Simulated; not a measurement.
## EuIn2Au: parallel and opposed starts

Does EuIn2Au prefer parallel or opposed moments?

Program: an electronic-structure code. Level of theory: LDA with U = 3.6 eV on Eu f; plane-wave spin-polarised DFT, collinear, default PAW files, self-consistent single point. Results are calculated unless marked as measured.

**1. The starting structure**

The structure is monoclinic, space group P2_1/m (No. 11). The conventional cell has a = 4.686 Å, b = 7.562 Å, c = 6.027 Å, α = 90.00°, β = 112.80°, γ = 90.00°. Eu has 3 Au at 3.19 to 3.33 Å and 6 In at 3.33 to 3.53 Å nearest. Nearest to In lie 3 Au at 2.86 to 2.90 Å and 4 In at 3.00 to 3.55 Å and 3 Eu at 3.33 to 3.53 Å. Au has 6 In at 2.86 to 2.90 Å and 3 Eu at 3.19 to 3.33 Å nearest. Farther neighbours are not listed.

Structure file:

```cif
data_structure
_symmetry_space_group_name_H-M 'P2_1/m'
_symmetry_Int_Tables_number 11
_cell_length_a 4.6860
_cell_length_b 7.5617
_cell_length_c 6.0266
_cell_angle_alpha 90.000
_cell_angle_beta 112.800
_cell_angle_gamma 90.000
_cell_volume 196.86
loop_
_atom_site_label
_atom_site_type_symbol
_atom_site_symmetry_multiplicity
_atom_site_Wyckoff_symbol
_atom_site_fract_x
_atom_site_fract_y
_atom_site_fract_z
_atom_site_occupancy
Eu1 Eu 2 e 0.92244 0.25000 0.84512 1
In1 In 4 f 0.36478 0.55187 0.72922 1
Au1 Au 2 e 0.20945 0.25000 0.41975 1
```

**2. Order 1, typed as ferro ++**

The first start has every moment pointing the same way.

input.yaml

```yaml
crystal:
  lattice:
    - [4.6859990966, 0.0, 0.0]
    - [0.0, 7.5617210805, 0.0]
    - [-2.3354455682, 0.0, 5.5557159936]
  atoms:
    - { symbol: Eu, position: [0.92244172, 0.25, 0.84512122], spin: 7.0 }
    - { symbol: Eu, position: [0.07755828, 0.75, 0.15487878], spin: 7.0 }
    - { symbol: In, position: [0.36478032, 0.55187073, 0.72922485] }
    - { symbol: In, position: [0.63521968, 0.44812927, 0.27077515] }
    - { symbol: In, position: [0.36478032, 0.94812927, 0.72922485] }
    - { symbol: In, position: [0.63521968, 0.05187073, 0.27077515] }
    - { symbol: Au, position: [0.20945355, 0.25, 0.4197528] }
    - { symbol: Au, position: [0.79054645, 0.75, 0.5802472] }
magnetization:
  spin_polarized: true
kpoints:
  mp_grid: { grid: [8, 6, 6] }
hamiltonian:
  xc: lda
  hubbard:
    sites: [{ species: Eu, l: f, u_eff: 3.6 }]
    projectors: ortho-atomic
scf:
  occupations: { method: fermi_dirac, width: 0.05 }
  lower_state_search: "off"
checkpoint:
  write: ground.run
  compress: false
  write_wavefunctions: false
  write_every: 100000
```

The run is started by

```
$ dft run input.yaml --threads 4 --pin off --max-ram 8192MiB --backend cpu --events-out ev --progress --plain --runs-dir out
```

Numbers of over 12 decimals in the logs are rounded to 6 here.

Output:

```text
Engine: dft, aarch64-unknown-linux-gnu
Pseudopotentials: kind: paw
Pseudopotential: Eu, paw, valence charge 17, recommended cutoff 420 eV (normal), Eu.paw
Pseudopotential: In, paw, valence charge 13, recommended cutoff 420 eV (normal), In.paw
Pseudopotential: Au, paw, valence charge 19, recommended cutoff 420 eV (normal), Au.paw
Functional definition: SPW92
  exchange = slater_x
  correlation = pw_c
Crystal: 8 atoms, lattice volume = 196.862 Å³
Basis set: ecut = 420 eV, 3845 PW (Γ)
Bands: 83, of which v1, the nominal top of the filled ones, is band 62 counted from 1 (61 counted from 0)
Symmetry: 4 space group operations
Space group: P21/m (ITA 11), of the structure as read, at distance tolerance 5.8e-5 Å
Magnetic group: BNS 11.50 (UNI 57), of the structure as read, at distance tolerance 5.8e-5 Å
k-points: 104 of 288
Non-local potential: Eu, projectors of the file, l = 0: 3, l = 1: 2, l = 2: 2, l = 3: 3
Non-local potential: In, projectors of the file, l = 0: 2, l = 1: 2, l = 2: 2, l = 3: 2
Non-local potential: Au, projectors of the file, l = 0: 3, l = 1: 2, l = 2: 2, l = 3: 1
PAW form: soft (Blöchl's): semilocal exchange-correlation on the pseudo side does not see the compensation charge
PAW frozen core: Eu, regenerated for the run's functional, and the local potential with it (the file was generated under x = pbe(κ = 0.804, μ = 0.219515), c = pbe(β = 0.066725))
PAW frozen core: In, regenerated for the run's functional, and the local potential with it (the file was generated under x = pbe(κ = 0.804, μ = 0.219515), c = pbe(β = 0.066725))
PAW frozen core: Au, regenerated for the run's functional, and the local potential with it (the file was generated under x = pbe(κ = 0.804, μ = 0.219515), c = pbe(β = 0.066725))
PAW one-centre angular grid: Eu, 590 points (default); XC on 64 Gauss nodes
PAW one-centre angular grid: In, 590 points (default); XC on 64 Gauss nodes
PAW one-centre angular grid: Au, 590 points (default); XC on 64 Gauss nodes
Initial density: superposition of atomic densities (chi_scale 0.1, normalization cell, long waves kept (reshape's long-wave potential 0.02 eV rms))
Starting moments: Σ|m| = 14 μB on 2 of 8 sites
Initial wavefunctions: pseudopotential atomic-orbital guess
Functional: x = slater, c = lda
SCF iter   1: F=—  HF=-64705.958708 eV  |F-HF|=—  |Δ(HF+E_count)|=         —  Δρ=2.32e-1 (↑2.32e-1 ↓1.60e-1)  dr2=1.23e2  dr2_m=5.75e1  M=14.918 μB ∫|m|=15.565 μB  β_m=1.00  ethr=3.10e-3  ⟨swp⟩=6.0  Hψ=60509  notcnv=0  defer=3
preconditioner: auto → Kerker (q_TF=auto, 2.526 Å⁻¹)  [metal: Δε(μ)=0.006 eV  Ē_g=11.792 eV  σ=0.050 eV  W_gap=0.03  n_scr=54 (ndim 8)  ℏωp=27.0 eV  f_vac=0.000  D(μ)=5.16/eV (n_scr^D=30)]
spin=Collinear: Kerker preconditioning applied to the charge; magnetization (m = ρ↑ − ρ↓) channel mixes plain (no charge-response kernel on spin).
SCF iter   2: F=—  HF=-64680.822395 eV  |F-HF|=—  |Δ(HF+E_count)|=    2.51e1  Δρ=5.27e-2 (↑5.27e-2 ↓2.99e-2)  dr2=9.05e0  dr2_m=2.28e0  M=14.587 μB ∫|m|=14.877 μB  β_m=1.00  ethr=3.10e-3  ⟨swp⟩=4.0  Hψ=46611  notcnv=0  defer=623
SCF iter   3: F=—  HF=-64683.905677 eV  |F-HF|=—  |Δ(HF+E_count)|=    3.08e0  Δρ=1.82e-2 (↑1.82e-2 ↓9.52e-3)  dr2=2.29e0  dr2_m=9.10e-2  M=14.442 μB ∫|m|=14.638 μB  β_m=1.00  ethr=3.10e-3  ⟨swp⟩=3.1  Hψ=27800  notcnv=0  defer=1783
SCF iter   4: F=—  HF=-64689.904160 eV  |F-HF|=—  |Δ(HF+E_count)|=    6.00e0  Δρ=1.07e-1 (↑1.07e-1 ↓1.64e-2)  dr2=2.81e1  dr2_m=4.58e0  M=12.531 μB ∫|m|=12.685 μB  β_m=0.30  ethr=1.85e-3  ⟨swp⟩=5.0  Hψ=48206  notcnv=0  defer=1756
SCF iter   5: F=—  HF=-64691.961708 eV  |F-HF|=—  |Δ(HF+E_count)|=    2.06e0  Δρ=2.12e-2 (↑2.12e-2 ↓5.96e-3)  dr2=8.89e-1  dr2_m=2.83e-1  M=14.326 μB ∫|m|=14.480 μB  β_m=1.00  ethr=1.85e-3  ⟨swp⟩=4.0  Hψ=38431  notcnv=0  defer=1742
SCF iter   6: F=—  HF=-64693.091225 eV  |F-HF|=—  |Δ(HF+E_count)|=    1.13e0  Δρ=1.25e-2 (↑1.25e-2 ↓2.30e-3)  dr2=4.34e-1  dr2_m=5.51e-2  M=14.294 μB ∫|m|=14.440 μB  β_m=1.00  ethr=7.17e-4  ⟨swp⟩=2.8  Hψ=36035  notcnv=0  defer=1927
SCF iter   7: F=—  HF=-64693.739203 eV  |F-HF|=—  |Δ(HF+E_count)|=   6.48e-1  Δρ=9.25e-3 (↑9.25e-3 ↓2.23e-3)  dr2=2.70e-1  dr2_m=2.98e-2  M=14.268 μB ∫|m|=14.410 μB  β_m=0.30  ethr=3.50e-4  ⟨swp⟩=3.1  Hψ=27435  notcnv=0  defer=1923
Mixer restart at iter 7: flushing history
spin-set hold released at iteration 7 (site moments contracting): the magnetisation degrees of freedom join the quasi-Newton model from the next iteration; the mixer history was flushed
SCF iter   8: F=—  HF=-64693.956787 eV  |F-HF|=—  |Δ(HF+E_count)|=   2.18e-1  Δρ=3.22e-3 (↑3.22e-3 ↓1.82e-3)  dr2=7.01e-2  dr2_m=2.78e-3  M=14.240 μB ∫|m|=14.375 μB  β_m=0.50  ethr=2.17e-4  ⟨swp⟩=3.2  Hψ=25767  notcnv=0  defer=1916
SCF iter   9: F=—  HF=-64694.190205 eV  |F-HF|=—  |Δ(HF+E_count)|=   2.33e-1  Δρ=1.69e-3 (↑1.69e-3 ↓1.27e-3)  dr2=2.53e-2  dr2_m=5.74e-4  M=14.233 μB ∫|m|=14.365 μB  β_m=0.50  ethr=5.66e-5  ⟨swp⟩=2.6  Hψ=33166  notcnv=0  defer=1897
SCF iter  10: F=—  HF=-64694.201932 eV  |F-HF|=—  |Δ(HF+E_count)|=   1.17e-2  Δρ=1.18e-3 (↑1.18e-3 ↓6.66e-4)  dr2=2.41e-3  dr2_m=1.26e-3  M=14.216 μB ∫|m|=14.345 μB  β_m=0.75  ethr=2.04e-5  ⟨swp⟩=2.5  Hψ=28651  notcnv=0  defer=1893
SCF iter  11: F=—  HF=-64694.202131 eV  |F-HF|=—  |Δ(HF+E_count)|=   1.99e-4  Δρ=1.74e-4 (↑1.74e-4 ↓1.35e-4)  dr2=3.37e-4  dr2_m=6.24e-6  M=14.214 μB ∫|m|=14.343 μB  β_m=0.79  ethr=1.95e-6  ⟨swp⟩=2.1  Hψ=28827  notcnv=0  defer=1886
SCF iter  12: F=—  HF=-64694.202025 eV  |F-HF|=—  |Δ(HF+E_count)|=   1.06e-4  Δρ=9.40e-5 (↑9.40e-5 ↓6.12e-5)  dr2=3.83e-5  dr2_m=6.86e-6  M=14.213 μB ∫|m|=14.342 μB  β_m=0.86  ethr=2.72e-7  ⟨swp⟩=2.0  Hψ=23998  notcnv=0  defer=1884
SCF iter  13: F=—  HF=-64694.202024 eV  |F-HF|=—  |Δ(HF+E_count)|=   5.07e-7  Δρ=3.14e-5 (↑3.14e-5 ↓2.34e-5)  dr2=1.09e-5  dr2_m=2.88e-7  M=14.212 μB ∫|m|=14.341 μB  β_m=0.93  ethr=3.09e-8  ⟨swp⟩=2.1  Hψ=27763  notcnv=0  defer=1884
SCF iter  14: F=—  HF=-64694.202022 eV  |F-HF|=—  |Δ(HF+E_count)|=   2.43e-6  Δρ=1.00e-5 (↑1.00e-5 ↓5.25e-6)  dr2=6.33e-7  dr2_m=1.92e-8  M=14.212 μB ∫|m|=14.341 μB  β_m=0.97  ethr=8.75e-9  ⟨swp⟩=2.0  Hψ=22403  notcnv=0  defer=1884
SCF iter  15: F=—  HF=-64694.202022 eV  |F-HF|=—  |Δ(HF+E_count)|=   1.23e-7  Δρ=4.82e-6 (↑4.82e-6 ↓1.77e-6)  dr2=1.13e-7  dr2_m=7.75e-9  M=14.212 μB ∫|m|=14.341 μB  β_m=0.98  ethr=5.10e-10  ⟨swp⟩=2.0  Hψ=27352  notcnv=0  defer=1884
SCF iter  16: F=-64694.202022 eV  HF=-64694.202022 eV  |F-HF|=5.86e-9  |Δ(HF+E_count)|=   2.14e-8  Δρ=9.59e-7 (↑9.59e-7 ↓8.31e-7)  dr2=9.25e-9  dr2_m=2.41e-10  M=14.212 μB ∫|m|=14.341 μB  ethr=8.06e-11  ⟨swp⟩=12.2  Hψ=70142  notcnv=0
SCF 1 converged in 16 iterations: F = -64694.202022 eV  dr2 = 9.25e-9
  greatest PAW one-centre occupation: 1.003 electrons in one spin orbital (limit 2), on the Au atom at site 7 (counted from 0), in its partial waves of l = 0
SCF converged after 16 iterations
Magnetization: 14.2121 μB (69.1061 up, 54.8939 down)
Absolute magnetization: 14.3387 μB (∫|ρ↑−ρ↓|, with the PAW one-centre terms)
Spin contamination: 0.0473 ħ² per cell (⟨S²⟩ above its minimum at these occupations)
Per-site moments (μB) at R_I (Å): [(6.897787, 1.316903), (6.897787, 1.316903), (-0.00289522, 1.178819), (-0.00289522, 1.178819), (-0.00289522, 1.178819), (-0.00289522, 1.178819), (-0.00796481, 1.178819), (-0.00796481, 1.178819)]
Free energy (F): -64694.202022 eV
Harris-Foulkes:  -64694.202022 eV  (|F-HF|=5.86e-9)
Internal energy: -64694.177567 eV  (E = F + TS)
E sigma→0 (E₀):  -64694.189794 eV
Entropy (-TS):   -0.024455 eV (-3.057 meV/atom)
Fermi energy:    12.681195 eV
--- Per-component energies (eV) ---
  E_band       = -663.345830
  E_kinetic    = 2886.174016
  E_local      = -12718.927054  (includes V_loc(G=0)·N_el)
  E_nonlocal   = 2605.792488
  E_hartree    = 5176.454160
  E_xc         = -1661.259286
  E_vxc        = -1362.343162  (∫ρ·V_xc dr)
  E_hubbard    = 0.304390  (on-site DFT+U / exact-exchange correction)
  E_vhub       = -24.355970  (the Hubbard potential's part of the band-sum identity)
  E_paw        = -47286.674329  (= ΣΔE_a)
  E_vpaw       = -2402.595648  (= ΣTr[D̂ρ^β])
  E_aug_tail   = 0.002721  (compensation charges beyond the density's cutoff)
  E_ewald      = -13700.498029
  E_core_change = 4.453358  (= ΣΔE_core)
  E_smearing   = -0.024455  (= −TS)
  E_closure    = -0.000000  (closes the sum)
  Σ components = -64694.202022   (vs F -64694.202022, Δ=0.00e0)
Occupation matrices written to <dir>
```

The job ended after 76 s (4 threads of Arm Neoverse V2, shared host; peak memory 2.8 GiB).

The column dr2 measures how far the density is from self-consistency, as an energy; F and HF (Harris–Foulkes) agree once it is small.

Site moment by atom:

```
atom  site moment (μB)
 Eu1              6.90
 Eu2              6.90
 In3              0.00
 In4              0.00
 In5              0.00
 In6              0.00
 Au7             -0.01
 Au8             -0.01
```

The run ends ferromagnetic, with moments up to 6.90 μB.

**3. Order 2, typed as antiferro +−**

Now an order with opposed moments, at the same cutoff and smearing.

Changes to input.yaml since step 2:

```diff
@@ -7,3 +7,3 @@
     - { symbol: Eu, position: [0.92244172, 0.25, 0.84512122], spin: 7.0 }
-    - { symbol: Eu, position: [0.07755828, 0.75, 0.15487878], spin: 7.0 }
+    - { symbol: Eu, position: [0.07755828, 0.75, 0.15487878], spin: -7.0 }
     - { symbol: In, position: [0.36478032, 0.55187073, 0.72922485] }
```

Output:

```text
[...]
Crystal: 8 atoms, lattice volume = 196.862 Å³
Basis set: ecut = 420 eV, 3845 PW (Γ)
Bands: 83, of which v1, the nominal top of the filled ones, is band 62 counted from 1 (61 counted from 0)
Symmetry: 2 space group operations
[...]
k-points: 104 of 288 (time reversal used)
[...]
Starting moments: Σ|m| = 14 μB on 2 of 8 sites
Starting magnetic order: antiferromagnet; an inversion exchanges its spin sublattices: spin-degenerate at every k-point
[...]
SCF iter   1: F=—  HF=-64706.056577 eV  |F-HF|=—  |Δ(HF+E_count)|=         —  Δρ=2.00e-1 (↑2.00e-1 ↓2.00e-1)  dr2=1.24e2  dr2_m=5.82e1  M=0.000 μB ∫|m|=15.578 μB  β_m=1.00  ethr=3.10e-3  ⟨swp⟩=6.0  Hψ=61391  notcnv=0  defer=2
[...]
SCF iter  16: F=-64694.191909 eV  HF=-64694.191909 eV  |F-HF|=2.67e-8  |Δ(HF+E_count)|=   1.64e-8  Δρ=2.22e-6 (↑1.79e-6 ↓2.22e-6)  dr2=2.17e-8  dr2_m=3.09e-9  M=-0.000 μB ∫|m|=14.252 μB  ethr=8.06e-11  ⟨swp⟩=13.9  Hψ=80233  notcnv=0
SCF 1 converged in 16 iterations: F = -64694.191909 eV  dr2 = 2.17e-8
[...]
SCF converged after 16 iterations
Magnetization: -0.0000 μB (62.0000 up, 62.0000 down)
Absolute magnetization: 14.2586 μB (∫|ρ↑−ρ↓|, with the PAW one-centre terms)
[...]
Per-site moments (μB) at R_I (Å): [(6.891094, 1.316903), (-6.891119, 1.316903), (0.000106024, 1.178819), (-0.000105774, 1.178819), (0.000106024, 1.178819), (-0.000105774, 1.178819), (0.00251477, 1.178819), (-0.00251394, 1.178819)]
Free energy (F): -64694.191909 eV
[...]
Internal energy: -64694.167202 eV  (E = F + TS)
E sigma→0 (E₀):  -64694.179556 eV
Entropy (-TS):   -0.024707 eV (-3.088 meV/atom)
Fermi energy:    12.680537 eV
[...]
Occupation matrices written to <dir>
```

Elapsed: 2.1 min, on 4 threads; peak memory 2.8 GiB.

Site moment by atom:

| atom | site moment (μB) |
| --- | --- |
| Eu1 | 6.89 |
| Eu2 | -6.89 |
| In3 | 0.00 |
| In4 | 0.00 |
| In5 | 0.00 |
| In6 | 0.00 |
| Au7 | 0.00 |
| Au8 | 0.00 |

The run ends antiferromagnetic, with moments up to 6.89 μB, 1.26 meV an atom above the first run in free energy.

**4. Order 3, typed as antiferro q=(0,1/2,1/2) +−+−**

Wavevectors q are in fractions of the reciprocal vectors of the first cell as typed.

The cell is doubled to 16 atoms to hold this order.

input.yaml

```yaml
crystal:
  lattice:
    - [4.6859990966, 0.0, 0.0]
    - [0.0, 15.123442161, 0.0]
    - [-2.3354455682, 7.5617210805, 5.5557159936]
  atoms:
    - { symbol: Eu, position: [0.92244172, 0.70243939, 0.84512122], spin: 7.0 }
    - { symbol: Eu, position: [0.92244172, 0.20243939, 0.84512122], spin: -7.0 }
    - { symbol: Eu, position: [0.07755828, 0.29756061, 0.15487878], spin: 7.0 }
    - { symbol: Eu, position: [0.07755828, 0.79756061, 0.15487878], spin: -7.0 }
    - { symbol: In, position: [0.36478032, 0.91132294, 0.72922485] }
    - { symbol: In, position: [0.36478032, 0.41132294, 0.72922485] }
    - { symbol: In, position: [0.63521968, 0.08867706, 0.27077515] }
    - { symbol: In, position: [0.63521968, 0.58867706, 0.27077515] }
    - { symbol: In, position: [0.36478032, 0.10945221, 0.72922485] }
    - { symbol: In, position: [0.36478032, 0.60945221, 0.72922485] }
    - { symbol: In, position: [0.63521968, 0.89054779, 0.27077515] }
    - { symbol: In, position: [0.63521968, 0.39054779, 0.27077515] }
    - { symbol: Au, position: [0.20945355, 0.9151236, 0.4197528] }
    - { symbol: Au, position: [0.20945355, 0.4151236, 0.4197528] }
    - { symbol: Au, position: [0.79054645, 0.0848764, 0.5802472] }
    - { symbol: Au, position: [0.79054645, 0.5848764, 0.5802472] }
magnetization:
  spin_polarized: true
kpoints:
  mp_grid: { grid: [8, 3, 6] }
hamiltonian:
  xc: lda
  hubbard:
    sites: [{ species: Eu, l: f, u_eff: 3.6 }]
    projectors: ortho-atomic
scf:
  occupations: { method: fermi_dirac, width: 0.05 }
  lower_state_search: "off"
checkpoint:
  write: ground.run
  compress: false
  write_wavefunctions: false
  write_every: 100000
```

Output:

```text
[...]
Crystal: 16 atoms, lattice volume = 393.725 Å³
Basis set: ecut = 420 eV, 7713 PW (Γ)
Bands: 166, of which v1, the nominal top of the filled ones, is band 124 counted from 1 (123 counted from 0)
Symmetry: 2 space group operations
[...]
k-points: 74 of 144
[...]
Starting moments: Σ|m| = 28 μB on 4 of 16 sites
[...]
Free energy (F): -129388.388214 eV
[...]
Internal energy: -129388.339366 eV  (E = F + TS)
E sigma→0 (E₀):  -129388.363790 eV
Entropy (-TS):   -0.048847 eV (-3.053 meV/atom)
Fermi energy:    12.680288 eV
[...]
Occupation matrices written to <dir>
[key lines of the parts left out:]
SCF converged after 16 iterations
Magnetization: 0.0000 μB (124.0000 up, 124.0000 down)
```

Run time: 2.2 min. Hardware: 4 threads; peak memory 6.3 GiB.

Site moment by atom:

```csv
atom,site moment (μB)
Eu1,6.89
Eu2,-6.89
Eu3,6.89
Eu4,-6.89
In5,0.00
In6,0.00
In7,0.00
In8,0.00
In9,0.00
In10,0.00
In11,0.00
In12,0.00
Au13,0.00
Au14,0.00
Au15,0.00
Au16,0.00
```

The run ends antiferromagnetic, with moments up to 6.89 μB, 0.989 meV an atom above the first run in free energy.

(Part 1 of 2 ends here.)

[Logs and program files are shortened in this print: banners, set-up blocks, solver, clock and traceback lines can be left out without a mark of their own.]

[Logs are printed without paths, hosts, clocks, repeated set-up lines and the standing remarks that a program may print on its own settings, such as how far it seeks lower states.]

[Hosts, paths, dates, database ids (printed as entryN), source tags and the programs' standing remarks are cut or masked in the printed files.]

[Where a cell is said to come from a database of computed structures, the database is the Materials Project.]
